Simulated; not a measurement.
# CsPbCl3 after a short run at 900 K: unfolded bands, part 2 of 2

How much of the parent's band structure survives atomic motion in CsPbCl3 after a short run at 900 K? Spin–orbit coupling is left out of the bands unless a step names it.

DFT, r2SCAN, plane-wave PAW, default files, scalar-relativistic.

So far. Step 2 (Dynamics at 900 K): Mean square displacement at the end: Pb 0.021 Å², Cs 0.071 Å², Cl 0.15 Å².

**3. Effective bands (continued)**

Broadened DOS, unweighted empty DOS against E, zero at the valence-band maximum; read off at these points:

E (eV), broadened DOS, unweighted empty DOS (states/eV/cell) and a bar:
```
    -0.96        0.0 
    -0.76        0.0 
    -0.56        0.0 
    -0.36        0.0 
    -0.16        0.0 
     0.04        0.0 
     0.24        0.0 
     0.44        0.0 
     0.64        0.0 
     0.84        0.0 
     1.04        0.0 
     1.24        0.0 
     1.44        0.0 
     1.64        0.0 
     1.84        0.0 
     2.04        0.0 
     2.24        0.1 
     2.44        0.5 #
     2.64        1.6 ##
     2.74        2.5 ###
     2.94        4.9 ######
     3.14        7.4 ##########
     3.34        8.8 ###########
     3.44        8.9 ############
     3.54        8.8 ###########
     3.74        7.9 ##########
     3.94        6.9 #########
     4.14        6.6 #########
     4.34        7.1 #########
     4.54        7.7 ##########
     4.74        8.1 ##########
     4.94        9.5 ############
     5.14       11.8 ###############
     5.34       14.1 ##################
     5.54       16.5 #####################
     5.74       19.3 #########################
     5.94       21.6 ############################
     6.14       22.9 ##############################
     6.34       23.2 ##############################
```

The spectra weight each projected shell by its atomic cross section (Dirac–Hartree–Slater) and angular factor, for unpolarised light with the analyser at 60° from the beam. Broadening, on top of any smearing of the DOS itself: a Gaussian of 0.3 eV and a Lorentzian of 0.1 eV plus 0 times the binding energy (full widths), Fermi edge at 300 K. Curves are cut 10 eV under the photon energy, above any shell that the free atom's threshold puts out of reach, or at the lower edge of the window: 11.2 eV at 21.2 eV, 23.6 eV at 150 eV, 23.6 eV at 1486.7 eV and 23.6 eV at 9251.7 eV. A star in tables and legends marks shells that hold the states left over by the projection (0.3 % of the filled ones), a stand-in for orbitals that the files don't project on. Dipole terms alone, which is rough above 3 keV; no background, satellites or final-state effects.

How the area divides among the shells (%):

| shell | 21.2 eV | 150 eV | 1486.7 eV | 9251.7 eV |
| --- | --- | --- | --- | --- |
| Cl 3s | 0.0 | 17.0 | 12.1 | 10.7 |
| Cl 3p | 64.0 | 54.9 | 10.4 | 1.7 |
| Cs 5s | 0.0 | 2.9 | 4.2 | 10.2 |
| Cs 5p | 33.8 | 4.9 | 11.2 | 15.0 |
| Pb 6s | 0.8 | 0.7 | 1.6 | 5.3 |
| Pb 6p | 1.4 | 0.3 | 0.6 | 1.6 |
| Pb 5d | 0.0 | 19.3 | 59.9 | 55.4 |

**4. The host crystal**

System of this step: CsPbCl3. It takes space group Pm-3m (No. 221, cubic). The conventional cell has a = 5.605 Å, b = 5.605 Å, c = 5.605 Å, α = 90.00°, β = 90.00°, γ = 90.00°. Pb has 6 Cl at 2.80 Å nearest. Nearest to Cs lie 12 Cl at 3.96 Å. Cl has 2 Pb at 2.80 Å and 4 Cs at 3.96 Å nearest. Farther neighbours and most contacts between anions are not listed.

The perfect host is the reference for the supercell.

Input file input.yaml:

```yaml
crystal:
  lattice:
    - [5.605, 0.0, 0.0]
    - [0.0, 5.605, 0.0]
    - [0.0, 0.0, 5.605]
  atoms:
    - { symbol: Pb, position: [0.5, 0.5, 0.5] }
    - { symbol: Cs, position: [0.0, 0.0, 0.0] }
    - { symbol: Cl, position: [0.5, 0.0, 0.5] }
    - { symbol: Cl, position: [0.0, 0.5, 0.5] }
    - { symbol: Cl, position: [0.5, 0.5, 0.0] }
kpoints:
  mp_grid: { grid: [6, 6, 6] }
  band_path:
    path:
      - [[0.0, 0.0, 0.0], [0.0, 0.5, 0.0], [0.5, 0.5, 0.0], [0.0, 0.0, 0.0], [0.5, 0.5, 0.5], [0.0, 0.5, 0.0]]
      - [[0.5, 0.5, 0.5], [0.5, 0.5, 0.0]]
    npoints: 11
scf:
  occupations: { method: fermi_dirac, width: 0.02 }
  n_extra_bands: 12
hamiltonian:
  xc: r2scan
  pseudopotentials: { kind: paw }
output:
  forces: true
  stress: true
  dos:
    projected: true
    de: 0.05
    e_range: [-30, 12]
    nscf_kmesh: { grid: [8, 8, 8] }
  fatbands: true
```

Run with:

```console
$ dft run input.yaml --threads 2 --pin off --max-ram 6144MiB --backend cpu --events-out ev --progress --plain --runs-dir out
```

The job ended after 36 s (2 threads of Arm Neoverse V1, shared host; peak memory 0.89 GiB).

Numbers from this step:

- free energy: -20866.1487 eV
- Fermi energy: 5.054 eV
- symmetry operations: 48
- pressure: 0.9865 GPa
- gap on the k-mesh: 2.290 eV
- share of occupied states in no projected shell: 0.0029 of the occupied states in the window
- gap on the path: 2.290 eV
- least direct gap on the path: 2.290 eV
- valence top on path: 0 eV

The electronic bands at the labelled points (eV, zero at the valence-band maximum; v1 is the highest filled band, c1 the lowest empty one):

| point | v4 | v3 | v2 | v1 | c1 | c2 | c3 | c4 |
| --- | --- | --- | --- | --- | --- | --- | --- | --- |
| Γ | -2.87 | -2.75 | -2.75 | -2.75 | 3.79 | 4.59 | 4.59 | 5.59 |
| 0.45 of the way | -2.91 | -2.80 | -2.80 | -2.67 | 4.23 | 4.95 | 4.95 | 5.37 |
| X | -2.96 | -2.87 | -2.87 | -1.80 | 3.41 | 5.11 | 5.53 | 5.74 |
| 0.45 of the way | -2.94 | -2.87 | -2.65 | -1.59 | 3.18 | 4.66 | 5.53 | 5.53 |
| M | -3.05 | -2.98 | -2.44 | -0.86 | 2.89 | 2.89 | 5.30 | 5.84 |
| 0.45 of the way | -2.90 | -2.85 | -2.63 | -2.24 | 4.39 | 4.41 | 5.12 | 5.47 |
| Γ | -2.87 | -2.75 | -2.75 | -2.75 | 3.79 | 4.59 | 4.59 | 5.59 |
| 0.55 of the way | -2.65 | -2.65 | -2.62 | -1.95 | 4.03 | 4.03 | 4.19 | 5.41 |
| R | -2.43 | -2.43 | -2.43 | 0.00 | 2.29 | 2.29 | 2.29 | 5.64 |
| 0.45 of the way | -2.67 | -2.65 | -2.55 | -1.19 | 2.77 | 3.81 | 3.97 | 5.71 |
| X | -2.96 | -2.87 | -2.87 | -1.80 | 3.41 | 5.11 | 5.53 | 5.74 |
| jump to R | -2.43 | -2.43 | -2.43 | 0.00 | 2.29 | 2.29 | 2.29 | 5.64 |
| 0.45 of the way | -2.62 | -2.62 | -2.43 | -0.59 | 2.54 | 2.54 | 3.67 | 5.96 |
| M | -3.05 | -2.98 | -2.44 | -0.86 | 2.89 | 2.89 | 5.30 | 5.84 |

Of the projections kept (Pb s, Pb p, Cs s, Cs p, Cl s, Cl p, not projected), the largest for each band there; the rest of the weight can lie on other orbitals:

| point | v4 | v3 | v2 | v1 | c1 | c2 | c3 | c4 |
| --- | --- | --- | --- | --- | --- | --- | --- | --- |
| Γ | Cl p 1.00 | Cl p 0.99 | Cl p 0.99 | Cl p 0.99 | Cs s 0.81 | not projected 1.00 | not projected 1.00 | not projected 1.00 |
| X | Cl p 0.99 | Cl p 0.99 | Cl p 0.99 | Cl p 0.77 | Pb p 0.79 | Cs s 0.73 | not projected 0.99 | Pb p 0.63 |
| M | Cl p 0.99 | Cl p 0.98 | Cl p 1.00 | Cl p 0.69 | Pb p 0.78 | Pb p 0.78 | Pb p 0.69 | not projected 1.00 |
| Γ | Cl p 1.00 | Cl p 0.99 | Cl p 0.99 | Cl p 0.99 | Cs s 0.81 | not projected 1.00 | not projected 1.00 | not projected 1.00 |
| R | Cl p 1.00 | Cl p 1.00 | Cl p 1.00 | Cl p 0.65 | Pb p 0.86 | Pb p 0.86 | Pb p 0.86 | Cs s 0.76 |
| X | Cl p 0.99 | Cl p 0.99 | Cl p 0.99 | Cl p 0.77 | Pb p 0.79 | Cs s 0.73 | not projected 0.99 | Pb p 0.63 |

Simulated valence spectra by photon energy, shown to 13 eV, since a deeper line would dwarf them at some energies; the 100 % can be that line's tail at the edge; this run's widths, added to any smearing of the DOS itself: Gaussian 0.15 eV, Lorentzian 0.1 eV plus 0.08 an eV of depth. Intensity against binding energy, zero at the valence-band maximum; values in % of the maximum within 13 eV:

| binding energy (eV) | 21.2 eV | 100 eV | 150 eV | 1486.7 eV | 5950 eV |
| --- | --- | --- | --- | --- | --- |
| -1.0 | 0.642 | 0.738 | 0.625 | 1.07 | 0.747 |
| -0.5 | 0.832 | 0.927 | 0.808 | 1.25 | 0.849 |
| 0.0 | 1.19 | 1.28 | 1.16 | 1.58 | 1.05 |
| 0.5 | 2.60 | 2.67 | 2.55 | 3.01 | 2.19 |
| 1.0 | 6.42 | 6.47 | 6.34 | 6.79 | 5.11 |
| 1.5 | 10.4 | 10.4 | 10.3 | 10.1 | 6.94 |
| 2.0 | 15.1 | 15.2 | 15.0 | 12.7 | 6.61 |
| 2.5 | 56.9 | 56.9 | 56.8 | 38.2 | 9.74 |
| 3.0 | 90.6 | 90.7 | 90.6 | 59.9 | 13.7 |
| 3.5 | 51.3 | 51.2 | 50.9 | 36.2 | 11.1 |
| 4.0 | 25.0 | 24.5 | 24.1 | 19.5 | 8.52 |
| 4.5 | 22.3 | 21.1 | 20.7 | 17.8 | 9.03 |
| 5.0 | 10.6 | 9.72 | 9.42 | 9.40 | 5.45 |
| 5.5 | 4.21 | 3.59 | 3.33 | 5.23 | 3.83 |
| 6.0 | 3.36 | 2.43 | 2.16 | 5.20 | 4.40 |
| 6.5 | 3.84 | 2.21 | 1.94 | 6.60 | 6.15 |
| 7.0 | 5.84 | 2.67 | 2.42 | 10.4 | 10.5 |
| 7.5 | 11.6 | 4.23 | 4.09 | 20.0 | 20.9 |
| 8.0 | 31.3 | 7.81 | 8.06 | 48.3 | 49.7 |
| 8.5 | 68.4 | 12.5 | 13.5 | 98.9 | 98.8 |
| 9.0 | 26.6 | 6.17 | 6.19 | 40.6 | 40.6 |
| 9.5 | 9.56 | 3.18 | 2.74 | 16.6 | 16.2 |
| 10.0 | 4.68 | 2.39 | 1.75 | 10.1 | 9.45 |
| 10.5 | 2.77 | 2.23 | 1.44 | 7.95 | 7.14 |
| 11.0 | 1.84 | 2.33 | 1.37 | 7.37 | 6.40 |
| 11.5 | - | 2.61 | 1.45 | 7.62 | 6.42 |
| 12.0 | - | 3.06 | 1.65 | 8.49 | 7.01 |
| 12.5 | - | 3.74 | 2.01 | 10.1 | 8.16 |

Maxima picked by a test of local sharpness, so broad peaks and shoulders can be missing; peaks within 0.45 eV of a curve's cut are left out. Valence peaks, by row:

| photon energy (eV) | binding energy (eV) | height (% of the maximum within 13 eV) | main shell | its share (%) |
| --- | --- | --- | --- | --- |
| 21.2 | 8.466 | 69.11 | Cs 5p | 94.62 |
| 21.2 | 4.516 | 22.4 | Cl 3p | 89.17 |
| 21.2 | 2.816 | 100 | Cl 3p | 99.31 |
| 100 | 17.27 | 93.94 | Pb 5d | 95.71 |
| 100 | 8.466 | 12.68 | Cs 5p | 61.25 |
| 100 | 2.816 | 100 | Cl 3p | 99.2 |
| 150 | 17.27 | 27.14 | Pb 5d | 85.5 |
| 150 | 15.47 | 24.31 | Cl 3s | 82 |
| 150 | 8.466 | 13.71 | Cs 5p | 67.19 |
| 150 | 2.816 | 100 | Cl 3p | 99.55 |
| 1487 | 21.92 | 21.55 | Cs 5s | 68.56 |
| 1487 | 17.27 | 243.1 | Pb 5d | 95.87 |
| 1487 | 8.466 | 100 | Cs 5p | 89.52 |
| 1487 | 4.516 | 17.82 | Cl 3p | 70.5 |
| 1487 | 2.816 | 65.49 | Cl 3p | 95.34 |
| 5950 | 21.97 | 26.67 | Cs 5s | 79.88 |
| 5950 | 17.27 | 197.7 | Pb 5d | 96.17 |
| 5950 | 8.466 | 100 | Cs 5p | 87.54 |
| 5950 | 4.566 | 9.122 | Pb 6p | 45.05 |
| 5950 | 2.816 | 14.55 | Cl 3p | 76.62 |
| 5950 | 1.716 | 7.362 | Pb 6s | 56.52 |

The spectra weight each projected shell by its atomic cross section (Dirac–Hartree–Slater) and angular factor, for unpolarised light with the analyser at 90° from the beam. Broadening, on top of any smearing of the DOS itself: a Gaussian of 0.15 eV and a Lorentzian of 0.1 eV plus 0.08 times the binding energy (full widths), Fermi edge at 77 K. Curves are cut 10 eV under the photon energy, above any shell that the free atom's threshold puts out of reach, or at the lower edge of the window: 11.2 eV at 21.2 eV, 23.5 eV at 100 eV, 23.5 eV at 150 eV, 23.5 eV at 1486.7 eV and 23.5 eV at 5950 eV. Dipole terms alone, which is rough above 3 keV; no background, satellites or final-state effects.

Share of each shell in the spectrum's area (%), by photon energy:

| shell | 21.2 eV | 100 eV | 150 eV | 1486.7 eV | 5950 eV |
| --- | --- | --- | --- | --- | --- |
| Pb 6s | 0.7 | 0.4 | 0.7 | 1.7 | 3.9 |
| Pb 5d | 0.0 | 48.9 | 19.7 | 58.4 | 59.3 |
| Cs 5s | 0.0 | 1.7 | 2.9 | 4.4 | 7.8 |
| Cs 5p | 34.1 | 2.2 | 4.1 | 11.8 | 14.3 |
| Cl 3s | 0.0 | 11.5 | 17.5 | 12.9 | 11.1 |
| Cl 3p | 63.8 | 35.1 | 54.9 | 10.2 | 2.3 |

Cross sections used, in Mb an electron:

| shell | 21.2 eV | 100 eV | 150 eV | 1486.7 eV | 5950 eV |
| --- | --- | --- | --- | --- | --- |
| Pb 6s | 0.31 | 0.014 | 0.010 | 4.9e-4 | 4.6e-5 |
| Pb 5d | - | 0.35 | 0.051 | 0.0037 | 1.5e-4 |
| Cs 5s | - | 0.057 | 0.039 | 0.0013 | 9.3e-5 |
| Cs 5p | 4.1 | 0.037 | 0.024 | 0.0011 | 6.0e-5 |
| Cl 3s | - | 0.13 | 0.079 | 0.0012 | 4.5e-5 |
| Cl 3p | 2.7 | 0.15 | 0.088 | 3.8e-4 | 4.0e-6 |

At this level the gap is 2.29 eV on the path.

**5. Outcome**

| Item | Value |
| --- | --- |
| least gap of the main run, on its meshes and path | 2.63 eV |
| valence top among the solved points | 0.00 eV, weight 0.78 at (0.50, 0.50, 0.50) of the small cell's zone |
| conduction bottom among the solved points | 2.63 eV, weight 0.89 at (0.50, 0.50, 0.50) of the small cell's zone |
| weight of the stored levels near the edges (6 eV each way at most) held by levels of under half a state | 75 %, in 33.1 levels a point |
| strongest listed peak within 13 eV of the zero, at 1486.7 eV | 8.1 eV binding, mostly Cs 5p |
| strongest listed peak within 13 eV of the zero, at 21.2 eV | 8.1 eV binding, mostly Cs 5p |

What this shows: In CsPbCl3 after a short run at 900 K, 5 % of the unfolded weight of the stored levels near the edges (6 eV each way at most) lies in levels of weight 0.8 or more, which follow one band of the small cell, and 75 % in levels under 0.5 (counting the strongest levels, 40 or so a point); close or degenerate levels can share a band's weight without a visible splitting, and the cell has a gap of 2.63 eV. At 21.2 eV the valence spectrum has its highest listed peaks within 10.8 eV at 2.5 eV (Cl 3p) and 8.1 eV (Cs 5p). At 1486.7 eV the valence spectrum has its highest listed peaks within 13 eV at 2.5 eV (Cl 3p) and 8.1 eV (Cs 5p), and the deeper Pb 5d line at 17.0 eV is higher still (without the spin–orbit splitting that a measurement shows). The shell named is the one with most of the intensity, cross sections included, not always the one with most states there. Semilocal functionals put filled localised shells such as Pb 5d too near the top of the filled states. The spectra rest on a 4×4×4 mesh, so closely spaced maxima can be ripples of the mesh. Spin–orbit coupling is left out, which matters for the heavy atoms here. Semilocal Kohn–Sham gaps are too small. Point labels of the unfolded spectra are those of the small cell's ideal zone; band tables of other cells use their own zones, and a strained cell shifts the points a little. One cell of 20 atoms and one direction of each star were sampled; over many such cells the split levels would merge into broadened bands.

[Logs are printed without paths, hosts, clocks, repeated set-up lines and the standing remarks that a program may print on its own settings, such as how far it seeks lower states.]

[Hosts, paths, dates, database ids (printed as entryN), source tags and the programs' standing remarks are cut or masked in the printed files.]

[Maps of the electrostatic potential energy from the program leave out the sawtooth potential of an applied field or a dipole correction, so their vacuum need not be flat; work functions include it.]
